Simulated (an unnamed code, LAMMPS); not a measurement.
## Zn2+ PF6- in dimethyl sulfoxide and tetrahydrofuran and trimethyl phosphate at 330 K (145 atoms): a reference run and its variants

Density of this cell: 1.29 g/cm³. The cell holds 145 atoms: 29 C, 19 O, 5 P, 75 H, 4 S, 12 F and 1 Zn. Its edges and angles: a = 11.873 Å, b = 11.873 Å, c = 11.873 Å, α = 90.0°, β = 90.0°, γ = 90.0°. 4 dimethyl sulfoxide, 3 tetrahydrofuran, 3 trimethyl phosphate, 1 Zn2+, 2 PF6- placed at random, at 1.29 g/cm³; overlaps pushed apart, then 10 ps at 550 K with stiff harmonic cages for PF6 and BF4 with UFF radii; divalent ions of Li, Roberts, Chakravorty and Merz (J. Chem. Theory Comput. 9, 2733 (2013)); MMFF94 bonds, angles, torsions, charges and radii (Halgren, J. Comput. Chem. 17, 490 (1996)) in harmonic and 12-6 forms; charges of ions scaled by 0.8. Snapshot after 30 ps at 330 K and fixed volume.

Geometry: as in the input.

Reference run: Kohn-Sham DFT, PBE+D4, PAW (set soft_2), plane waves (unnamed code), cutoff 420 eV, Γ point, fixed occupations.

```
r.m.s. force component                           : 0.9442 eV/Å
pressure                                         : 2.396 GPa
gap (highest filled to lowest empty level) : 3.405 eV
SCF cycles                                       : 11
time                                             : 14 s on 8 threads of Arm Neoverse V2, shared host
```

Q: Estimate how much each variant changes the results, and its time and memory.
- support functions medium
- cutoff 600 eV
- accuracy high
- functional r2SCAN+D4 (500 eV)
- support functions high
- functional LDA (no dispersion)
- k-mesh 2×2×2
- dispersion D3(BJ)
- scf.initial_density.chi_scale = 0.3

Differences are against the plane-wave reference (Kohn-Sham DFT, PBE+D4, PAW (set soft_2), plane waves), whose r.m.s. force component is 0.944 eV/Å. Energies are set beside the reference only for runs with its functional, potentials and electron count. The program adds a Pulay correction for the finite basis to its stress, so pressure follows the cutoff otherwise than in a code without one. Times are for 8 threads of Arm Neoverse V2, shared host. The reference's time includes grids, which some other runs skip.

```csv
run,"Δ force, r.m.s. (meV/Å)",share of r.m.s. force (%),Δ energy (meV/atom),Δ pressure (GPa),Δ gap (eV),cycles,time,host memory (GiB)
reference,-,-,-,-,-,11,14 s,2.2
support functions medium,5.38,0.569,-4.28,-0.0256,6.0e-4,21,1.8 min,4.0
cutoff 600 eV,4.79,0.508,-3.34,-0.0221,8.0e-4,11,19 s,3.4
accuracy high,0.013,0.0014,0,0,0,14,15 s,2.3
functional r2SCAN+D4 (500 eV),194,20.5,-,-2.08,0.537,11,32 s,4.7
support functions high,5.23,0.553,-4.35,-0.0289,7.0e-4,24,6.9 min,14
functional LDA (no dispersion),280,29.7,-,-2.36,-0.147,11,12 s,2.0
k-mesh 2×2×2,0.965,0.102,-0.0626,0.001,0.0017,11,1.7 min,12
dispersion D3(BJ),3.91,0.414,-,-0.0381,0,11,12 s,2.2
scf.initial_density.chi_scale = 0.3,0.019,0.0021,0,0,0,19,26 s,2.2
```

Among the changes of functional, dispersion, potentials or spin set against this reference, functional LDA (no dispersion) moves the forces most, by 280 meV/Å r.m.s. (30 %). Among numerical settings the force difference runs from 0.013 meV/Å (accuracy high) to 5.4 meV/Å (support functions medium). At 145 atoms the fastest of the runs at a preset level, support functions medium, takes roughly 7.6 times the time of plane waves (whose run also made extra analyses, so the like-for-like ratio is larger), in 21 SCF cycles against 11. In energy the support functions at preset levels lie below plane waves at 420 eV. Their grid holds more waves than that cutoff, so part of the difference is likely the reference's own basis error. 

[Logs are printed without paths, hosts, clocks, repeated set-up lines and the standing remarks that a program may print on its own settings, such as how far it seeks lower states.]

[Hosts, paths, dates, database ids (printed as entryN), source tags and the programs' standing remarks are cut or masked in the printed files.]

[The MMFF94 radii named for the starting cell were scaled by 0.96; in molecules described by MMFF94, hydrogen bound to N, O or S took a small fixed 12-6 site in their place.]
